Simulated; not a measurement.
# Charge state −1 of Zr_Zn in ZnO (P6_3mc)

Aim: the structure, spin and electronic states of Zr_Zn in ZnO (P6_3mc) with charge −1. The model is a cell of 72 host atoms with 1 Zn taken out and 1 Zr put in.

Method: plane-wave PAW DFT, r2SCAN; relaxation and single points of a defect supercell at fixed charge in a uniform background.

**1. The starting structure**

The cell holds 72 atoms: 35 Zn, 36 O and 1 Zr. Cell: a = 9.705 Å, b = 9.705 Å, c = 10.424 Å, α = 90.0°, β = 90.0°, γ = 120.0°. It derives from ZnO (space group P6_3mc). Nearest the centre at fractional (0.444, 0.556, 0.500): Zr38 at 0.00 Å, O11 at 1.97 Å, O43 at 1.97 Å, O35 at 1.97 Å, O40 at 1.98 Å, Zn9 at 3.21 Å, Zn41 at 3.21 Å, Zn13 at 3.21 Å. The cell carries charge −1.

Structure file:

```xyz
72
Lattice="9.7047 0.0000 0.0000 -4.8523 8.4045 0.0000 0.0000 0.0000 10.4244" Properties=species:S:1:pos:R:3 pbc="T T T"
Zn    1.6174    0.9338    2.6083
Zn    0.0000    1.8677    0.0022
O     1.6174    0.9338    4.5862
O     0.0000    1.8677    1.9801
Zn    1.6174    0.9338    7.8205
Zn    0.0000    1.8677    5.2144
O     1.6174    0.9338    9.7984
O     0.0000    1.8677    7.1923
Zn    0.0000    3.7353    2.6083
Zn   -1.6174    4.6692    0.0022
O     0.0000    3.7353    4.5862
O    -1.6174    4.6692    1.9801
Zn    0.0000    3.7353    7.8205
Zn   -1.6174    4.6692    5.2144
O     0.0000    3.7353    9.7984
O    -1.6174    4.6692    7.1923
Zn   -1.6174    6.5368    2.6083
Zn   -3.2349    7.4707    0.0022
O    -1.6174    6.5368    4.5862
O    -3.2349    7.4707    1.9801
Zn   -1.6174    6.5368    7.8205
Zn   -3.2349    7.4707    5.2144
O    -1.6174    6.5368    9.7984
O    -3.2349    7.4707    7.1923
Zn    4.8523    0.9338    2.6083
Zn    3.2349    1.8677    0.0022
O     4.8523    0.9338    4.5862
O     3.2349    1.8677    1.9801
Zn    4.8523    0.9338    7.8205
Zn    3.2349    1.8677    5.2144
O     4.8523    0.9338    9.7984
O     3.2349    1.8677    7.1923
Zn    3.2349    3.7353    2.6083
Zn    1.6174    4.6692    0.0022
O     3.2349    3.7353    4.5862
O     1.6174    4.6692    1.9801
Zn    3.2349    3.7353    7.8205
Zr    1.6174    4.6692    5.2144
O     3.2349    3.7353    9.7984
O     1.6174    4.6692    7.1923
Zn    1.6174    6.5368    2.6083
Zn    0.0000    7.4707    0.0022
O     1.6174    6.5368    4.5862
O     0.0000    7.4707    1.9801
Zn    1.6174    6.5368    7.8205
Zn    0.0000    7.4707    5.2144
O     1.6174    6.5368    9.7984
O     0.0000    7.4707    7.1923
Zn    8.0872    0.9338    2.6083
Zn    6.4698    1.8677    0.0022
O     8.0872    0.9338    4.5862
O     6.4698    1.8677    1.9801
Zn    8.0872    0.9338    7.8205
Zn    6.4698    1.8677    5.2144
O     8.0872    0.9338    9.7984
O     6.4698    1.8677    7.1923
Zn    6.4698    3.7353    2.6083
Zn    4.8523    4.6692    0.0022
O     6.4698    3.7353    4.5862
O     4.8523    4.6692    1.9801
Zn    6.4698    3.7353    7.8205
Zn    4.8523    4.6692    5.2144
O     6.4698    3.7353    9.7984
O     4.8523    4.6692    7.1923
Zn    4.8523    6.5368    2.6083
Zn    3.2349    7.4707    0.0022
O     4.8523    6.5368    4.5862
O     3.2349    7.4707    1.9801
Zn    4.8523    6.5368    7.8205
Zn    3.2349    7.4707    5.2144
O     4.8523    6.5368    9.7984
O     3.2349    7.4707    7.1923
```

Screening for the image-charge correction: ε∞ = (5.30, 5.30, 5.34), ε0 = (10.07, 10.07, 10.93), from a response run on this crystal (DFPT, PBEsol) at that run's own cell.

The cell's shortest repeat is 9.7 Å.

Spin is on, and the cell's moment is fixed at 1 μB.

**2. Geometry, r2SCAN**

Each atom starts 0.05 Å or so off its site in a random direction: a symmetric start keeps its symmetry, and would miss off-centre moves and Jahn–Teller distortions. Forces are taken at one point at (¼, ¼, ¼). The cell holds 1 electron more than the neutral one, with a uniform background that keeps it neutral on the whole. The electron count is odd, so at least one spin is unpaired; this run locks the moment at 1 μB.

The input, qm1_M1.relax/input.yaml:

```yaml
crystal:
  lattice:
    - [3.23489549, 0.0, 0.0]
    - [-1.61744775, 2.80150168, 0.0]
    - [0.0, 0.0, 5.2122085]
  atoms:
    - { symbol: Zn, position: [0.66666667, 0.33333333, 0.50041752] }
    - { symbol: Zn, position: [0.33333333, 0.66666667, 0.00041752] }
    - { symbol: O, position: [0.66666667, 0.33333333, 0.87989248] }
    - { symbol: O, position: [0.33333333, 0.66666667, 0.37989248] }
  supercell: [3, 3, 2]
  defects: [{ substitution: { at: 37, symbol: Zr } }]
total_charge: -1
basis:
  ecutwfc: 500
  xc_grid: 2
hamiltonian:
  xc: r2scan
  pseudopotentials: { kind: paw, paw: { folder: soft_1 } }
kpoints:
  mp_grid: { grid: [1, 1, 1], shift: [0.25, 0.25, 0.25] }
magnetization:
  spin_polarized: true
  initial_magnetization: 1
  spin_locking: { lock_magnetization: hard }
scf:
  occupations: { method: fixed }
  max_iter: 100
output:
  forces: true
  charged_corrections: { epsilon: [5.3, 5.3, 5.34], static_epsilon: [10.07, 10.07, 10.93] }
relax:
  f_tol: 0.02
  max_steps: 80
  random_displacement: { amplitude: 0.05, seed: 210 }
checkpoint:
  write: "../qm1_M1.relax.run"
  compress: false
  write_wavefunctions: true
  write_every: 100000
```

Command:

```bash
dft run input.yaml --threads 4 --pin off --max-ram 15073MiB --backend cpu --events-out ev --progress --plain --runs-dir out
```

Numbers of over 12 decimals in the logs are rounded to 6 here.

What it wrote:

```text
[... repeated set-up lines and file paths are left out, and long positions are rounded to six places ...]
Warning: This run holds its total moment fixed (magnetization.spin_locking.lock_magnetization: hard) and mixes its density by anderson or broyden (scf.mixing.algorithm, typed or taken by auto). [...]
Engine: dft, aarch64-unknown-linux-gnu
Pseudopotentials: kind: paw
Pseudopotential: Zn, paw, valence charge 12, recommended cutoff 500 eV (meta_gga), soft_1/Zn.paw
Pseudopotential: O, paw, valence charge 6, recommended cutoff 500 eV (meta_gga), soft_1/O.paw
Pseudopotential: Zr, paw, valence charge 12, recommended cutoff 500 eV (meta_gga), soft_1/Zr.paw
Functional definition: r2SCAN
  parameter k0 = 0.174
  parameter k1 = 0.065
  parameter a1 = 4.9479
  exchange = r2scan_x(k0 = k0, k1 = k1, a1 = a1)
  correlation = r2scan_c
Crystal: 72 atoms, lattice volume = 850.248 Å³
Basis set: ecut = 500 eV, 21561 PW (Γ), exchange–correlation on 144×144×160 points (8 copies of the dense FFT grid, shifted against one another)
Bands: 397, of which v1, the nominal top of the filled ones, is band 325 counted from 1 (324 counted from 0)
Symmetry: 1 space group operations
k-points: 1
Non-local potential: Zn, projectors of the file, l = 0: 2, l = 1: 2, l = 2: 3, l = 3: 1
Non-local potential: O, projectors of the file, l = 0: 2, l = 1: 2, l = 2: 1
Non-local potential: Zr, projectors of the file, l = 0: 3, l = 1: 2, l = 2: 2, l = 3: 1
PAW form: soft (Blöchl's): semilocal exchange-correlation on the pseudo side does not see the compensation charge
PAW frozen core: Zn, regenerated for the run's functional (the file was generated under x = pbe(κ = 0.804, μ = 0.219515), c = pbe(β = 0.066725))
PAW frozen core: O, regenerated for the run's functional (the file was generated under x = pbe(κ = 0.804, μ = 0.219515), c = pbe(β = 0.066725))
PAW frozen core: Zr, regenerated for the run's functional (the file was generated under x = pbe(κ = 0.804, μ = 0.219515), c = pbe(β = 0.066725))
PAW one-centre angular grid: Zn, 590 points (default); XC on 160 Gauss nodes
PAW one-centre angular grid: O, 302 points (default); XC on 160 Gauss nodes
PAW one-centre angular grid: Zr, 590 points (default); XC on 160 Gauss nodes
Initial density: superposition of atomic densities (chi_scale 0.1, normalization cell, long waves kept (reshape's long-wave potential 0.10 eV rms))
Starting moments: Σ|m| = 1 μB on 72 of 72 sites
Initial wavefunctions: pseudopotential atomic-orbital guess
Functional: x = r2scan, c = r2scan; τ floored in thin density (d = 2e-4 eV/Å³)
SCF iter   1: F=—  HF=-141090.622120 eV  |F-HF|=—  |Δ(HF+E_count)|=         —  Δρ=5.81e-2 (↑5.72e-2 ↓5.81e-2)  dr2=6.23e1  dr2_τ=4.88e-1  dr2_m=2.48e-1  M=1.000 μB ∫|m|=1.056 μB  β_m=1.20  ethr=3.10e-3  ⟨swp⟩=5.0  Hψ=2896  notcnv=0  defer=138
preconditioner: auto → Resta (q_TF=auto, 2.608 Å⁻¹)  ε∞=6.0  [insulator: Δε(μ)=0.081 eV  Ē_g=14.478 eV  n_scr=242 (ndim 8)  ℏωp=32.2 eV  f_vac=0.000  ε∞_Penn≈6.0]
spin=Collinear: Resta preconditioning applied to the charge; magnetization (m = ρ↑ − ρ↓) channel mixes plain (no charge-response kernel on spin).
SCF iter   2: F=—  HF=-141078.538102 eV  |F-HF|=—  |Δ(HF+E_count)|=    1.21e1  Δρ=3.08e-2 (↑3.08e-2 ↓3.05e-2)  dr2=2.08e1  dr2_τ=8.75e-2  dr2_m=4.12e-3  M=1.000 μB ∫|m|=1.137 μB  β_m=1.20  ethr=3.10e-3  ⟨swp⟩=2.0  Hψ=1525  notcnv=0  defer=138  κ⁻¹=1.0e0(r=1)
SCF iter   3: F=—  HF=-141076.854097 eV  |F-HF|=—  |Δ(HF+E_count)|=    1.68e0  Δρ=1.26e-2 (↑1.26e-2 ↓9.10e-3)  dr2=3.51e0  dr2_τ=5.72e-2  dr2_m=2.46e-1  M=1.000 μB ∫|m|=1.105 μB  β_m=1.20  ethr=3.10e-3  ⟨swp⟩=2.0  Hψ=1277  notcnv=0  defer=139  κ⁻¹=7.1e-2(r=2)
SCF iter   4: F=—  HF=-141076.984542 eV  |F-HF|=—  |Δ(HF+E_count)|=   1.30e-1  Δρ=8.12e-3 (↑8.12e-3 ↓7.31e-3)  dr2=2.26e0  dr2_τ=1.38e-2  dr2_m=1.51e-2  M=1.000 μB ∫|m|=1.068 μB  β_m=1.20  ethr=5.41e-4  ⟨swp⟩=2.0  Hψ=1525  notcnv=0  defer=141  κ⁻¹=1.1e-2(r=3)
SCF iter   5: F=—  HF=-141076.893356 eV  |F-HF|=—  |Δ(HF+E_count)|=   9.12e-2  Δρ=4.57e-3 (↑4.57e-3 ↓3.77e-3)  dr2=4.87e-1  dr2_τ=4.01e-3  dr2_m=1.58e-2  M=1.000 μB ∫|m|=1.089 μB  β_m=1.20  ethr=3.48e-4  ⟨swp⟩=2.5  Hψ=1314  notcnv=0  defer=141  κ⁻¹=4.2e-3(r=4)
SCF iter   6: F=—  HF=-141077.056933 eV  |F-HF|=—  |Δ(HF+E_count)|=   1.64e-1  Δρ=2.47e-3 (↑2.47e-3 ↓2.43e-3)  dr2=1.04e-1  dr2_τ=1.03e-3  dr2_m=1.67e-4  M=1.000 μB ∫|m|=1.095 μB  β_m=1.20  ethr=7.51e-5  ⟨swp⟩=4.0  Hψ=1320  notcnv=0  defer=141  κ⁻¹=8.9e-4(r=5)
SCF iter   7: F=—  HF=-141077.102180 eV  |F-HF|=—  |Δ(HF+E_count)|=   4.52e-2  Δρ=1.18e-3 (↑1.16e-3 ↓1.18e-3)  dr2=3.20e-2  dr2_τ=3.08e-4  dr2_m=3.10e-4  M=1.000 μB ∫|m|=1.095 μB  β_m=1.20  ethr=1.61e-5  ⟨swp⟩=2.5  Hψ=1532  notcnv=0  defer=141  κ⁻¹=3.1e-4(r=6)
SCF iter   8: F=—  HF=-141077.094208 eV  |F-HF|=—  |Δ(HF+E_count)|=   7.97e-3  Δρ=7.18e-4 (↑7.18e-4 ↓3.79e-4)  dr2=1.05e-2  dr2_τ=1.68e-4  dr2_m=8.86e-4  M=1.000 μB ∫|m|=1.101 μB  β_m=1.20  ethr=4.93e-6  ⟨swp⟩=2.0  Hψ=1316  notcnv=0  defer=141  κ⁻¹=5.3e-5(r=7)
SCF iter   9: F=—  HF=-141077.095094 eV  |F-HF|=—  |Δ(HF+E_count)|=   8.87e-4  Δρ=3.10e-4 (↑3.10e-4 ↓2.24e-4)  dr2=1.22e-3  dr2_τ=1.90e-5  dr2_m=8.25e-5  M=1.000 μB ∫|m|=1.096 μB  β_m=1.20  ethr=1.62e-6  ⟨swp⟩=2.0  Hψ=1316  notcnv=0  defer=141  κ⁻¹=1.2e-5(r=8)
SCF iter  10: F=—  HF=-141077.097584 eV  |F-HF|=—  |Δ(HF+E_count)|=   2.49e-3  Δρ=1.70e-4 (↑1.70e-4 ↓1.68e-4)  dr2=3.97e-4  dr2_τ=3.45e-6  dr2_m=1.74e-6  M=1.000 μB ∫|m|=1.093 μB  β_m=1.20  ethr=1.88e-7  ⟨swp⟩=2.0  Hψ=1443  notcnv=0  defer=140  κ⁻¹=2.7e-6(r=8)
SCF iter  11: F=—  HF=-141077.098216 eV  |F-HF|=—  |Δ(HF+E_count)|=   6.32e-4  Δρ=6.98e-5 (↑6.98e-5 ↓6.91e-5)  dr2=9.16e-5  dr2_τ=1.18e-6  dr2_m=1.07e-6  M=1.000 μB ∫|m|=1.092 μB  β_m=1.20  ethr=6.12e-8  ⟨swp⟩=2.0  Hψ=1312  notcnv=0  defer=141  κ⁻¹=1.7e-5(r=8)
SCF iter  12: F=—  HF=-141077.098308 eV  |F-HF|=—  |Δ(HF+E_count)|=   9.22e-5  Δρ=3.94e-5 (↑3.94e-5 ↓3.88e-5)  dr2=2.79e-5  dr2_τ=4.58e-7  dr2_m=1.66e-7  M=1.000 μB ∫|m|=1.093 μB  β_m=1.20  ethr=1.41e-8  ⟨swp⟩=2.0  Hψ=1312  notcnv=0  defer=141  κ⁻¹=7.4e-6(r=8)
SCF iter  13: F=—  HF=-141077.098318 eV  |F-HF|=—  |Δ(HF+E_count)|=   9.75e-6  Δρ=1.50e-5 (↑1.42e-5 ↓1.50e-5)  dr2=6.02e-6  dr2_τ=6.91e-8  dr2_m=8.22e-8  M=1.000 μB ∫|m|=1.093 μB  β_m=1.20  ethr=1.54e-9  ⟨swp⟩=3.5  Hψ=2101  notcnv=0  κ⁻¹=9.0e-6(r=8)
SCF iter  14: F=-141077.098317 eV  HF=-141077.098316 eV  |F-HF|=1.00e-6  |Δ(HF+E_count)|=   1.75e-6  Δρ=7.50e-6 (↑7.44e-6 ↓7.50e-6)  dr2=1.24e-6  dr2_τ=1.41e-8  dr2_m=8.67e-9  M=1.000 μB ∫|m|=1.092 μB  ethr=9.28e-10  ⟨swp⟩=3.0  Hψ=1777  notcnv=0
SCF 1 converged in 14 iterations: F = -141077.098317 eV  dr2 = 1.24e-6
[...]
relax step   4: F+E_penalty+E_count = -141078.64682552 eV  Δ(F+E_penalty+E_count) = -4.271e-2 eV  max|allowed force component| = 3.964e-1 eV/Å  Δτ_max = 0.0525 Å  (6 SCF iters, dr2 threshold 1.00e-4 eV, accepted)
relax step   5: F+E_penalty+E_count = -141078.64480625 eV  Δ(F+E_penalty+E_count) = +2.019e-3 eV  max|allowed force component| = 1.488e-1 eV/Å  Δτ_max = 0.0451 Å  (8 SCF iters, dr2 threshold 2.16e-5 eV, rejected (line search))
relax step   6: F+E_penalty+E_count = -141078.65732169 eV  Δ(F+E_penalty+E_count) = -1.050e-2 eV  max|allowed force component| = 8.181e-2 eV/Å  Δτ_max = 0.0225 Å  (10 SCF iters, accepted)
relax step   7: F+E_penalty+E_count = -141078.65846492 eV  Δ(F+E_penalty+E_count) = -1.143e-3 eV  max|allowed force component| = 1.558e-2 eV/Å  Δτ_max = 0.0115 Å  (8 SCF iters, dr2 threshold 4.18e-7 eV, accepted)
iter 1 solved again at ethr=1.28e-11 eV; its pass at ethr=3.10e-3 eV (dr2=8.28e-8 eV) is discarded
SCF iter   1: F=—  HF=-141078.658465 eV  |F-HF|=—  |Δ(HF+E_count)|=         —  Δρ=1.93e-6 (↑1.88e-6 ↓1.93e-6)  dr2=8.28e-8  dr2_τ=6.90e-10  dr2_m=3.62e-10  M=1.000 μB ∫|m|=1.091 μB  β_m=1.20  ethr=1.28e-11  ⟨swp⟩=1.0  Hψ=2016  notcnv=0  defer=132
SCF iter   2: F=-141078.658465 eV  HF=-141078.658465 eV  |F-HF|=2.11e-8  |Δ(HF+E_count)|=   2.51e-8  Δρ=1.37e-6 (↑1.37e-6 ↓1.37e-6)  dr2=4.67e-8  dr2_τ=3.67e-10  dr2_m=2.66e-11  M=1.000 μB ∫|m|=1.091 μB  ethr=1.28e-11  ⟨swp⟩=2.5  Hψ=1452  notcnv=0
SCF 8 converged in 2 iterations: F = -141078.658465 eV  dr2 = 4.67e-8
relax step   8: F+E_penalty+E_count = -141078.65846493 eV  Δ(F+E_penalty+E_count) = -1.251e-8 eV  max|allowed force component| = 1.559e-2 eV/Å  Δτ_max = 0.0000 Å  (2 SCF iters, accepted)
NSCF: frozen V_eff on 1 k-points
the band table was solved once a step of the walk had ended and its energy, with any forces and stress, was formed, with the checks that follow a solve (3084 applications of the Hamiltonian). They found nothing against the state; [...]
iter 1 solved again at ethr=7.18e-12 eV; its pass at ethr=3.10e-3 eV (dr2=4.66e-8 eV) is discarded
SCF iter   1: F=—  HF=-141078.658465 eV  |F-HF|=—  |Δ(HF+E_count)|=         —  Δρ=1.37e-6 (↑1.37e-6 ↓1.37e-6)  dr2=4.65e-8  dr2_τ=3.67e-10  dr2_m=2.66e-11  M=1.000 μB ∫|m|=1.091 μB  β_m=1.20  ethr=7.18e-12  ⟨swp⟩=1.0  Hψ=2206  notcnv=0
SCF iter   2: F=-141078.658465 eV  HF=-141078.658465 eV  |F-HF|=1.26e-8  |Δ(HF+E_count)|=   1.47e-8  Δρ=1.01e-6 (↑1.01e-6 ↓1.01e-6)  dr2=2.76e-8  dr2_τ=2.03e-10  dr2_m=3.48e-12  M=1.000 μB ∫|m|=1.091 μB  ethr=7.17e-12  ⟨swp⟩=2.0  Hψ=1451  notcnv=0
SCF 9 converged in 2 iterations: F = -141078.658465 eV  dr2 = 2.76e-8
NSCF: frozen V_eff on 1 k-points
the band table was solved once a step of the walk had ended and its energy, with any forces and stress, was formed, with the checks that follow a solve (2224 applications of the Hamiltonian). They found nothing against the state; [...]
SCF converged after 2 iterations
Stability not checked: this state was not tested for a lower state beside it, because the mixer in use, unlike msr1, does not test its closes by its own steps (another_mixer; see scf.mixing.algorithm and scf.lower_state_search)
Magnetization: 1.0000 μB (325.0000 up, 324.0000 down)
Absolute magnetization: 1.1059 μB (∫|ρ↑−ρ↓|, with the PAW one-centre terms)
Spin contamination: 0.0006 ħ² per cell (⟨S²⟩ above its minimum at these occupations)
Per-site moments (μB) at R_I (Å): [(0.000934642, 0.808286), (0.00217498, 0.810608), (0.011699, 0.803726), [... 69 left out ...]
Free energy (F): -141078.658465 eV
Harris-Foulkes:  -141078.658465 eV  (|F-HF|=1.26e-8)
Internal energy: -141078.658465 eV  (E = F + TS)
E sigma→0 (E₀):  -141078.658465 eV
Fermi energy:    10.486322 (↑ 10.486322, ↓ 9.727543) eV
--- Per-component energies (eV) ---
  E_band       = 790.736215
  E_kinetic    = 11545.073223
  E_local      = -78716.873810  (includes V_loc(G=0)·N_el)
  E_nonlocal   = 31049.844774
  E_hartree    = 29678.384567
  E_xc         = -5142.391046
  E_vxc        = -5663.414793  (∫ρ·V_xc dr)
  E_paw        = -76064.427967  (= ΣΔE_a)
  E_vpaw       = -17114.635683  (= ΣTr[D̂ρ^β])
  E_aug_tail   = 0.011607  (compensation charges beyond the density's cutoff)
  E_vtau       = 333.962635  (kinetic-family band-sum trace: ∫τ·v_τ [+ j·A + Jᵃ·Aᵃ] dr)
  E_ewald      = -53420.573599
  E_core_change = -7.706213  (= ΣΔE_core)
  E_smearing   = -0.000000  (= −TS)
  E_closure    = 0.000000  (closes the sum)
  E_deformation_potential = -14.458458  (in the stress; not in F)
  Σ components = -141078.658465   (vs F -141078.658465, Δ=0.00e0)
--- Forces (eV/Å), atoms counted from 1 ---
  atom   1  Zn    -0.00127063     0.00138165    -0.00251728
  atom   2  Zn    -0.00057121    -0.00312226    -0.00050755
  [... 6 atoms left out ...]
  atom   9  Zn    -0.00491705    -0.00311175    -0.00356846
  [... 1 atom left out ...]
  atom  11  O     -0.00536951    -0.00259337     0.00272380
  [... 1 atom left out ...]
  atom  13  Zn     0.01295675     0.00549586    -0.00750957
  [... 19 atoms left out ...]
  atom  33  Zn     0.00231946    -0.00204286    -0.00088097
  [... 1 atom left out ...]
  atom  35  O      0.00639712    -0.00639333    -0.00267358
  [... 2 atoms left out ...]
  atom  38  Zr    -0.00385768    -0.00237900     0.00953978
  [... 1 atom left out ...]
  atom  40  O     -0.00056644    -0.00194713     0.00370271
  atom  41  Zn    -0.00086588     0.00262321    -0.00130586
  [... 1 atom left out ...]
  atom  43  O     -0.00224521     0.01443951    -0.00293511
  [... 1 atom left out ...]
  atom  45  Zn     0.00084720    -0.01025468    -0.00425880
  [... 27 atoms left out ...]
  max |Σ_I F_I| component: 8.58e-3 eV/Å
--- Charged-cell corrections in eV (Makov–Payne, q = -1.000 e, ε = [10.070, 10.070, 10.930]) ---
  F (periodic)     = -141078.658465  (uncorrected; the corrections below are reported, never added to it)
  E_corr1          = +0.209311  (monopole, q²α_M/2ε̄L, of the cell on which ε is isotropic)
  F Makov-Payne    = -141078.449154  (F + E_corr1; no measured alignment; for a localised charge, not one spread in a band: unchecked)
  no potential alignment in this run, which stands beside a crystal: run the host's input off dft write-host-input, and read the two finished runs by dft place-levels (neither reads a slab, a wire or a sheet, whose cell leaves a vacuum)
--- Band table (eV) ---
  k-point 0 ↑: bands = ["-42.9201", "-20.6590", "-20.6562", "-20.5665", [... 389 left out ...] "17.5997", "17.7099", "17.8289", "17.9708"]
  k-point 0 ↓: bands = ["-42.9103", "-20.6505", "-20.6462", "-20.5488", [... 389 left out ...] "17.6326", "17.7432", "17.8604", "18.0069"]
--- Relaxed structure (8 steps of the walk, 7 accepted, 0 SCFs on fresh bases) ---
  F+E_penalty+E_count = -141078.65846493 eV   max|allowed force component| = 1.559e-2 eV/Å
  atoms:
    - { symbol: Zn, position: [0.220961, 0.109985, 0.248375] }
    - { symbol: Zn, position: [0.110577, 0.219954, -0.002792] }
    [... 6 atoms left out ...]
    - { symbol: Zn, position: [0.211673, 0.438876, 0.238594] }
    [... 1 atom left out ...]
    - { symbol: O, position: [0.215659, 0.441443, 0.438069] }
    [... 1 atom left out ...]
    - { symbol: Zn, position: [0.217175, 0.441796, 0.756402] }
    [... 19 atoms left out ...]
    - { symbol: Zn, position: [0.560239, 0.439845, 0.239492] }
    [... 1 atom left out ...]
    - { symbol: O, position: [0.558709, 0.440394, 0.440021] }
    [... 2 atoms left out ...]
    - { symbol: Zr, position: [0.443540, 0.554398, 0.484927] }
    [... 1 atom left out ...]
    - { symbol: O, position: [0.444563, 0.555473, 0.676148] }
    - { symbol: Zn, position: [0.560451, 0.787079, 0.239886] }
    [... 1 atom left out ...]
    - { symbol: O, position: [0.556943, 0.782921, 0.439431] }
    [... 1 atom left out ...]
    - { symbol: Zn, position: [0.556936, 0.781761, 0.755743] }
    [... 27 atoms left out ...]
```

Wall time 11 min (4 threads of Arm Neoverse V1, shared host); peak memory 5.2 GiB.

The steps of the relaxation:

| step | energy less that of the first step (eV) | largest force component (eV/Å) |
| --- | --- | --- |
| 1 | 0.0000 | 1.5091 |
| 2 | -0.8945 | 0.9364 |
| 3 | -1.5058 | 1.0687 |
| 4 | -1.5485 | 0.3964 |
| 5 | -1.5465 | 0.1488 |
| 6 | -1.5590 | 0.0818 |
| 7 | -1.5601 | 0.0156 |
| 8 | -1.5601 | 0.0156 |

Relaxation step 5 was tried and not accepted.

The atoms that moved most (Å, from the sites as typed, ahead of the random displacement, the mean shift of all atoms taken out):

| atom | dx | dy | dz | length |
| --- | --- | --- | --- | --- |
| O36 | -0.004 | -0.003 | 0.221 | 0.221 |
| Zr38 | -0.002 | -0.007 | -0.156 | 0.156 |
| Zn9 | -0.074 | -0.044 | -0.118 | 0.146 |
| O40 | 0.003 | 0.002 | -0.141 | 0.141 |
| Zn33 | 0.069 | -0.036 | -0.109 | 0.134 |
| Zn41 | 0.004 | 0.081 | -0.104 | 0.132 |
| Zn34 | 0.004 | -0.004 | 0.110 | 0.110 |
| Zn6 | -0.029 | -0.102 | 0.021 | 0.108 |

The largest force component ends at 0.0156 eV/Å, within the tolerance of 0.02 eV/Å. The energy fell by 1.56 eV, counted from the randomly displaced start.

Neighbours of Zr38 at the end:

| atom | distance (Å) |
| --- | --- |
| O11 | 1.977 |
| O43 | 1.978 |
| O35 | 1.982 |
| O40 | 1.993 |
| O36 | 2.857 |
| Zn33 | 3.213 |
| Zn41 | 3.217 |
| Zn9 | 3.224 |

[end of part 1 of 2]

[Logs are printed without paths, hosts, clocks, repeated set-up lines and the standing remarks that a program may print on its own settings, such as how far it seeks lower states.]

[Hosts, paths, dates, database ids (printed as entryN), source tags and the programs' standing remarks are cut or masked in the printed files.]

[A defect's name tells the site on which it was built; relaxed atoms can leave that site.]

[For some hosts the program warned that the k-mesh of the response run may be too coarse for force constants and the static dielectric constant; such warnings are not shown here.]
